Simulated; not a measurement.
# V_O (site 1) in KSbO3 (R-3), charge 0, part 2 of 2

One charge state (0) of a vacancy in KSbO3 (R-3), run in a cell of 40 host atoms with 1 O taken out.

Plane-wave PAW DFT, r2SCAN; relaxation and single points of a defect supercell.

So far: Set-up; Relaxation, r2SCAN.

## 3. Single point on the relaxed structure

Level of this step: plane-wave PAW DFT, r2SCAN; single point of a neutral defect supercell on the structure relaxed with r2SCAN.

The relaxed structure is kept and the sampling changed to a 2×2×2 shifted mesh. This run also reports how far each state near the gap is spread.

The sampling is now a 2×2×2 shifted mesh.

The input, q0.point/input.yaml:

```yaml
crystal:
  checkpoint: "../q0.relax.run"
  host: checkpoint
basis:
  ecutwfc: 500
  xc_grid: 2
hamiltonian:
  xc: r2scan
kpoints:
  mp_grid: { grid: [2, 2, 2], shift: [0.5, 0.5, 0.5] }
scf:
  occupations: { method: fermi_dirac, width: 0.01 }
  max_iter: 80
output:
  forces: true
  eigenvalues: true
  charged_corrections:
    epsilon: [3.46, 3.46, 2.79]
    static_epsilon: [8.47, 8.47, 6.13]
    defect_position: [0.518517, 0.416566, 0.68707]
  eigenstates: { localisation: true }
  populations: true
  band_densities: [{ bands: [v1, v1] }, { bands: [c1, c1] }]
  write_density: true
  write_potential: true
  volumetric_format: npy
checkpoint:
  read: "../q0.relax.run"
  write: "../q0.point.run"
  compress: false
  write_wavefunctions: false
  write_every: 100000
```

On the command line:

```console
> dft run input.yaml --threads 4 --pin off --max-ram 6594MiB --backend cpu --events-out ev --progress --plain --runs-dir out
```

Numbers of over 12 decimals in the logs are rounded to 6 here.

Output:

```text
[...]
crystal.checkpoint: the structure is that of <dir>, a `relax` run, at its step 13: its result, under r2scan at a charge of 0 e; 39 atoms read, 0 with a starting moment; crystal.structure_sha256 for this input is
[...]
Crystal: 39 atoms, lattice volume = 615.724 Å³
Basis set: ecut = 500 eV, 15669 PW (Γ), exchange–correlation on 160×160×100 points (8 copies of the dense FFT grid, shifted against one another)
Bands: 204, of which v1, the nominal top of the filled ones, is band 165 counted from 1 (164 counted from 0)
Symmetry: 1 space group operations
[...]
k-points: 4 of 8 (time reversal used)
[...]
Stability of the state it starts from, as read at its close in the unpolarized treatment: not read negative (Ritz values of 1 − χ₀K, real part plus size of imaginary part, from 0.99 to 1.0, by its mixing steps under no symmetry)
[...]
SCF iter   8: F=-77417.768124 eV  HF=-77417.768124 eV  |F-HF|=2.46e-8  |Δ(HF+E_count)|=   1.17e-7  Δρ=4.10e-6  dr2=9.70e-8  dr2_τ=1.11e-8  ethr=3.03e-11  ⟨swp⟩=14.8  Hψ=6308  notcnv=0
SCF 1 converged in 8 iterations: F = -77417.768124 eV  dr2 = 9.70e-8
[...]
SCF converged after 8 iterations
Free energy (F): -77417.768124 eV
[...]
Internal energy: -77417.768124 eV  (E = F + TS)
E sigma→0 (E₀):  -77417.768124 eV
Fermi energy:    7.869479 eV
[...]
--- Forces (eV/Å), atoms counted from 1 ---
  atom   1  K     -0.00063215    -0.00147590    -0.00480230
  atom   2  K      0.02520006     0.01767766    -0.02444103
  atom   3  Sb    -0.20114357     0.13364748     0.00709561
  [... 2 atoms left out ...]
  atom   6  O      0.06315086    -0.00349276     0.00439954
  [... 9 atoms left out ...]
  atom  16  O     -0.17802478    -0.11603782     0.03325312
  [... 1 atom left out ...]
  atom  18  O      0.03666539    -0.07328588    -0.01191328
  atom  19  O      0.05156721    -0.14167521    -0.16275536
  [... 1 atom left out ...]
  atom  21  K     -0.05258730    -0.04131505    -0.01173329
  [... 5 atoms left out ...]
  atom  27  O     -0.05895844     0.13168761    -0.09420114
  [... 5 atoms left out ...]
  atom  33  Sb     0.40225684    -0.02903090     0.23086328
  [... 3 atoms left out ...]
  atom  37  O     -0.13229314     0.17257992     0.02352460
  [... 2 atoms left out ...]
  max |Σ_I F_I| component: 5.77e-4 eV/Å
--- Band table (eV) ---
[...]
[... further k-points left out ...]
--- Löwdin populations: 39 sites ---
  site symbol       q [e]
     0      K      8.1661
     1      K      8.1767
     2     Sb     12.7821
  [... 2 atoms left out ...]
     5      O      6.9278
  [... 9 atoms left out ...]
    15      O      6.9658
  [... 1 atom left out ...]
    17      O      6.9423
    18      O      6.9471
  [... 1 atom left out ...]
    20      K      8.1888
  [... 5 atoms left out ...]
    26      O      6.9624
  [... 5 atoms left out ...]
    32     Sb     13.4674
  [... 3 atoms left out ...]
    36      O      6.9690
  [... 2 atoms left out ...]
  spilling = 0.006701 (of n_electrons = 330.000000)
--- Band densities, each state counted as filled ---
  window                                       electrons  max residual (eV)  cut levels
  bands: [v1, v1]                               2.000000             3.1e-9           0
  bands: [c1, c1]                               2.000000             3.2e-4           0
```

Wall time 57 s (4 threads of Arm Neoverse V2, shared host); peak memory 3.1 GiB.

Reading the cycles: dr2 is the Hartree energy of the density residual (eV), the measure of convergence; HF is the Harris–Foulkes estimate of the energy, which meets the free energy F at convergence.

Under r2SCAN at a 2×2×2 shifted mesh the largest force component on this structure is 0.40 eV/Å, so it isn't at rest in these settings.

From eigenstates.tsv, first k-point; energies on the run's zero. The participation number counts the atoms that a state is spread over, of 39; bands count from 0.

```
spin  band  energy (eV)  occupation  participation  largest share on  share
both   159        4.931        2.00           12.2               O19   0.19
both   160        4.960        2.00           14.1               O27   0.13
both   161        5.046        2.00            6.0               O16   0.36
both   162        5.134        2.00            5.6               O27   0.31
both   163        5.207        2.00            5.3               O27   0.36
both   164        6.759        2.00            6.1              Sb33   0.29
both   165        8.928        0.00           18.7               Sb3   0.14
both   166        9.768        0.00           20.6               Sb3   0.14
both   167       10.459        0.00           19.6              Sb24   0.13
both   168       10.584        0.00           26.6              Sb14   0.07
both   169       11.079        0.00           23.8              Sb32   0.08
```

Under r2SCAN at the first k-point of a 2×2×2 shifted mesh, the highest filled state is spread over 6 of 39 atoms, and the lowest empty one, 2.17 eV above it, is spread over 19 of 39 atoms.

Löwdin populations of the atoms near the centre, and their excess over far atoms of the same element, which can also hold differences between inequivalent host sites (the log counts sites from 0):

```
atom  distance from the centre (Å)  electrons  excess
Sb33                          1.80     13.467   0.764
 Sb3                          2.33     12.782   0.079
 O19                          2.59      6.947  -0.004
 K21                          2.60      8.189   0.014
  O6                          2.64      6.928  -0.024
 O18                          2.76      6.942  -0.009
  K2                          2.90      8.177   0.002
 O37                          3.02      6.969   0.018
```

Smooth density of the highest filled band in the ac plane at fractional y = 0.417, through the centre, with atoms of Sb and O within 0.45 Å of it.

Values in units of 1e-2 Å⁻³, 10 rows by 16 columns, each cell a mean:
```
0.0 0.0 0.0 0.0 0.0 0.1 0.3 0.6 0.6 0.2 0.0 0.0 0.0 0.0 0.0 0.0
0.0 0.0 0.0 0.0 0.0 0.1 0.6 1.6 2.4 1.6 0.2 0.2 0.1 0.1 0.0 0.0
1.1 0.4 0.0 0.0 0.0 0.1 0.8 2.7 5.8 6.3 2.0 0.5 0.5 0.2 0.1 0.8
1.4 0.8 0.1 0.0 0.0 0.0 0.7 2.7 6.5 9.9 5.6 0.5 0.4 0.1 0.1 0.4
0.0 0.1 0.1 0.0 0.0 0.0 0.2 1.3 2.8 5.1 4.2 0.6 0.3 0.1 0.2 0.2
0.1 0.0 0.0 0.0 0.0 0.0 0.4 0.2 0.3 0.6 0.7 0.4 2.2 0.3 0.2 0.2
0.0 0.0 0.0 0.1 0.1 0.0 0.1 0.1 0.0 0.0 0.0 0.2 1.6 0.7 0.7 0.1
0.0 0.0 0.0 0.0 0.1 0.0 0.0 0.1 0.1 0.0 0.0 0.0 0.0 0.8 0.8 0.2
0.0 0.0 0.0 0.0 0.0 0.0 0.0 0.1 0.1 0.1 0.0 0.0 0.0 0.1 0.2 0.1
0.0 0.0 0.0 0.0 0.0 0.0 0.1 0.1 0.1 0.1 0.0 0.0 0.0 0.0 0.0 0.0
```
Columns run along a (10.8 Å), rows up along c (6.9 Å). Atoms in or near the plane, at fractional coordinates: Sb at (0.41, 0.45), O at (0.03, 0.68), Sb at (0.92, 0.49).

Smooth density of the lowest empty band in the ac plane at fractional y = 0.417, through the centre, with atoms of Sb and O within 0.45 Å of it.

Values in Å⁻³, 10 rows by 16 columns, each cell a mean:
```
 0.00  0.00  0.00  0.00  0.00  0.00  0.00  0.00  0.00  0.00  0.00  0.00  0.00  0.00  0.00  0.00
 0.00  0.00  0.00  0.00  0.00  0.00  0.00  0.00  0.00  0.00  0.00  0.00  0.00  0.00  0.00  0.00
 0.01  0.00  0.00  0.00  0.00  0.01  0.02  0.01  0.00  0.01  0.00  0.00  0.00  0.00  0.00  0.00
 0.02  0.01  0.00  0.00  0.00  0.02  0.08  0.06  0.01  0.00  0.01  0.00  0.00  0.00  0.00  0.00
 0.00  0.00  0.00  0.00  0.00  0.04  0.06  0.14  0.06  0.01  0.00  0.00  0.00  0.00  0.00  0.00
 0.00  0.00  0.00  0.00  0.00  0.01 -0.01  0.04  0.07  0.01  0.00  0.00  0.00  0.00  0.00  0.00
 0.00  0.00  0.00  0.00  0.01  0.00  0.01  0.03  0.02  0.00  0.00  0.00  0.00  0.00  0.00  0.00
 0.00  0.00  0.00  0.00  0.00  0.00  0.00  0.01  0.00  0.00  0.00  0.00  0.00  0.00  0.00  0.00
 0.00  0.00  0.00  0.00  0.00  0.00  0.00  0.00  0.00  0.00  0.00  0.00  0.00  0.00  0.00  0.00
 0.00  0.00  0.00  0.00  0.00  0.00  0.00  0.00  0.00  0.00  0.00  0.00  0.00  0.00  0.00  0.00
```
Columns run along a (10.8 Å), rows up along c (6.9 Å). Atoms in or near the plane, at fractional coordinates: Sb at (0.41, 0.45), O at (0.03, 0.68), Sb at (0.92, 0.49).

Electrostatic potential energy in the ac plane at fractional y = 0.417, through the centre, with atoms of Sb and O within 0.45 Å of it. With pseudopotentials it is smooth inside the atoms' cores, unlike the true potential.

Ten even steps from '0' (-21 eV) to '9' (12 eV), each cell a mean:
```
999999987778999999999987678999
999999998888999999999998888999
999999999999999999999999999999
789999999999999999999999999998
027999999999999999999999999982
002899999988899999889999877771
001799998876788999888998742354
424899998632257899888898510014
578999987400004789888998500000
278999998400000589999998720110
268999998610100379999997741000
378999975640000279999984364100
689999972264101479999995258654
899999995377655689999999779988
999999999889888899999999999999
999999888999999999999888899999
999999877899999999998765689999
999998876789999999999753478999
999999876678999999999864468999
```
Columns run along a (10.8 Å; values clipped at the 3rd and 97th percentile), rows up along c (6.9 Å). Atoms in or near the plane, at fractional coordinates: Sb at (0.41, 0.45), O at (0.03, 0.68), Sb at (0.92, 0.49).

## 4. A twin run

The first relaxation is repeated from another random start, with a change in its input.

The input, q0.try0/input.yaml:

```yaml
crystal:
  lattice:
    - [-2.69870378, 4.67429206, -1.0e-08]
    - [-5.39740755, 0.0, 0.0]
    - [-2.69870378, 1.55809737, 6.10133521]
  atoms:
    - { symbol: K, position: [0.35836087, 0.35836087, 0.92491738] }
    - { symbol: K, position: [0.64163913, 0.64163913, 0.07508262] }
    - { symbol: Sb, position: [0.83602372, 0.83602372, 0.49192883] }
    - { symbol: Sb, position: [0.16397628, 0.16397628, 0.50807117] }
    - { symbol: O, position: [0.16696371, 0.55729748, 0.31345867] }
    - { symbol: O, position: [0.83303629, 0.44270252, 0.68654133] }
    - { symbol: O, position: [0.55729748, 0.96228014, 0.31345867] }
    - { symbol: O, position: [0.44270252, 0.03771986, 0.68654133] }
    - { symbol: O, position: [0.96228014, 0.16696371, 0.31345867] }
    - { symbol: O, position: [0.03771986, 0.83303629, 0.68654133] }
  supercell: [2, 2, 1]
  defects: [{ vacancy: 29 }]
basis:
  ecutwfc: 500
  xc_grid: 2
hamiltonian:
  xc: r2scan
kpoints:
  mp_grid: { grid: [1, 1, 1] }
scf:
  occupations: { method: fermi_dirac, width: 0.3 }
  max_iter: 80
output:
  forces: true
  charged_corrections:
    epsilon: [3.46, 3.46, 2.79]
    static_epsilon: [8.47, 8.47, 6.13]
    defect_position: [0.518517, 0.416566, 0.68707]
relax:
  f_tol: 0.02
  max_steps: 40
  random_displacement: { amplitude: 0.08, seed: 6443 }
```

Output:

```text
[...]
band count auto-derived: 219 (N_el = 330.0; filled up to band 165; 204 by the electrons, moments and atoms)
[...]
Crystal: 39 atoms, lattice volume = 615.724 Å³
Basis set: ecut = 500 eV, 15669 PW (Γ), exchange–correlation on 160×160×100 points (8 copies of the dense FFT grid, shifted against one another)
Bands: 219, of which v1, the nominal top of the filled ones, is band 165 counted from 1 (164 counted from 0)
Symmetry: 1 space group operations
k-points: 1
[...]
SCF iter   1: F=—  HF=-77415.153425 eV  |F-HF|=—  |Δ(HF+E_count)|=         —  Δρ=8.91e-3  dr2=4.83e-1  dr2_τ=1.63e0  ethr=1.77e-3  ⟨swp⟩=10.0  Hψ=1159  notcnv=0
[...]
SCF iter   7: F=-77415.922439 eV  HF=-77415.922439 eV  |F-HF|=1.43e-7  |Δ(HF+E_count)|=   8.98e-6  Δρ=3.15e-5  dr2=6.42e-6  dr2_τ=6.81e-7  ethr=3.03e-9  ⟨swp⟩=3.0  Hψ=793  notcnv=0
SCF 1 converged in 7 iterations: F = -77415.922439 eV  dr2 = 6.42e-6
[...]
relax step   1: F+E_penalty+E_count = -77415.92243924 eV  Δ(F+E_penalty+E_count) = +0.000e0 eV  max|allowed force component| = 3.100e0 eV/Å  Δτ_max = 0.0000 Å  (7 SCF iters, dr2 threshold 1.00e-5 eV, accepted)
[...]
relax step   2: F+E_penalty+E_count = -77416.58972019 eV  Δ(F+E_penalty+E_count) = -6.673e-1 eV  max|allowed force component| = 2.312e0 eV/Å  Δτ_max = 0.1921 Å  (8 SCF iters, dr2 threshold 1.00e-4 eV, accepted)
[...]
--- Relaxed structure (14 steps of the walk, 11 accepted, 0 SCFs on fresh bases) ---
  F+E_penalty+E_count = -77417.74212517 eV   max|allowed force component| = 1.581e-2 eV/Å
  atoms:
    - { symbol: K, position: [0.186371, 0.180010, 0.920103] }
    - { symbol: K, position: [0.325332, 0.309109, 0.069264] }
    - { symbol: Sb, position: [0.414495, 0.420383, 0.444339] }
    - { symbol: Sb, position: [0.084394, 0.085971, 0.506377] }
    - { symbol: O, position: [0.086479, 0.281769, 0.311444] }
    - { symbol: O, position: [0.433113, 0.231805, 0.672222] }
    - { symbol: O, position: [0.268074, 0.479203, 0.294224] }
    - { symbol: O, position: [0.220872, 0.027892, 0.685308] }
    - { symbol: O, position: [0.488903, 0.072595, 0.310159] }
    - { symbol: O, position: [0.027483, 0.415669, 0.681111] }
    - { symbol: K, position: [0.170572, 0.680662, 0.922595] }
    - { symbol: K, position: [0.320847, 0.824456, 0.080862] }
    - { symbol: Sb, position: [0.417476, 0.913191, 0.505106] }
    - { symbol: Sb, position: [0.078390, 0.586491, 0.504556] }
    - { symbol: O, position: [0.088127, 0.778581, 0.312525] }
    - { symbol: O, position: [0.409798, 0.728206, 0.717248] }
[...]
- { symbol: K, position: [0.686806, 0.179150, 0.912211] }
    - { symbol: K, position: [0.823176, 0.325786, 0.075963] }
    - { symbol: Sb, position: [0.918601, 0.420810, 0.491918] }
    - { symbol: Sb, position: [0.589496, 0.078944, 0.496806] }
[...]
- { symbol: K, position: [0.675620, 0.679029, 0.936480] }
    - { symbol: K, position: [0.806256, 0.821456, 0.082906] }
    - { symbol: Sb, position: [0.923585, 0.920179, 0.487821] }
    - { symbol: Sb, position: [0.577336, 0.568486, 0.543321] }
[...]
- { symbol: O, position: [0.786339, 0.977312, 0.307914] }
    - { symbol: O, position: [0.731450, 0.517924, 0.697297] }
    - { symbol: O, position: [0.973420, 0.592485, 0.316266] }
    - { symbol: O, position: [0.517809, 0.924022, 0.693164] }
[key lines of the parts left out:]
SCF converged after 2 iterations
Free energy (F): -77417.742125 eV
Fermi energy:    7.696919 eV
```

Elapsed: 83 s, on 4 threads; peak memory 1 GiB; 5.3 min of CPU time.

The run converged with other settings, drawn as a test and not checked for convergence; the results below rest on the first set.

What was changed: wide smearing.

Its energy stands 0.028 eV below that of the sound run, in free energy, which holds the smearing's entropy term.

From the caveats of place-levels on the r2SCAN run of this state at a 2×2×2 shifted mesh, each cut to its opening words:

- charge 0: its alignment with the host at atomic sites is doubtful: the mean over the far sites moves by -0.0882 eV from their farther parts to their nearer, more than [...]
- charge 0: the far atoms show a dipole or second moment of the defect's charge, for which the correction takes or leaves out 0.113 eV: further moments aren't read, and [...]
- charge 0: its displacements don't fall off away from the defect: farther atoms stand 0.097 Å off the host's places

## 5. Outcome

```yaml
charge: 0
total_moment: none, the run has no spin polarisation
energy_gained_in_the_first_finished_relaxation_of_this_state_as_set_up: 2.43 eV, from the randomly displaced start
largest_displacement_from_the_ideal_sites: 0.34 Å
atoms_nearest_to_the_centre: Sb 1.80, Sb 2.33, O 2.59, K 2.60, O 2.64, O 2.76 Å
highest_filled_state_at_the_first_k_point: spread over 6 of 39 atoms
lowest_empty_state_at_the_first_k_point: 2.17 eV above it, spread over 19 of 39 atoms
```

In words: At charge 0 the cell relaxes by 2.43 eV from its start (a figure that depends in part on that start) in its first finished relaxation; after the last one (r2SCAN) atoms stand up to 0.34 Å from the ideal sites; at the first k-point the highest filled state is spread over 6 of 39 atoms and the lowest empty one lies 2.17 eV above it. place-levels (r2SCAN) holds charge 0 at 0 μB, and puts (+1/0) at 2.01 eV (no change of the lowest state) and (0/−1) at 3.63 eV above the valence top, with a gap of 3.59 eV. The energy fell by 2.435 eV from the randomly displaced start; against the sites as typed, Sb3 ends farthest off, by 0.34 Å, once the mean shift is taken out. Limits: the images are only 6.9 Å apart; r2SCAN makes the gap too small and tends to spread out bound carriers; spin–orbit coupling, which can matter with heavy atoms, is left out; force components of up to 0.40 eV/Å remain in a run at the final settings.

[Logs are printed without paths, hosts, clocks, repeated set-up lines and the standing remarks that a program may print on its own settings, such as how far it seeks lower states.]

[Hosts, paths, dates, database ids (printed as entryN), source tags and the programs' standing remarks are cut or masked in the printed files.]

[A defect's name tells the site on which it was built; relaxed atoms can leave that site.]

[For some hosts the program warned that the k-mesh of the response run may be too coarse for force constants and the static dielectric constant; such warnings are not shown here.]
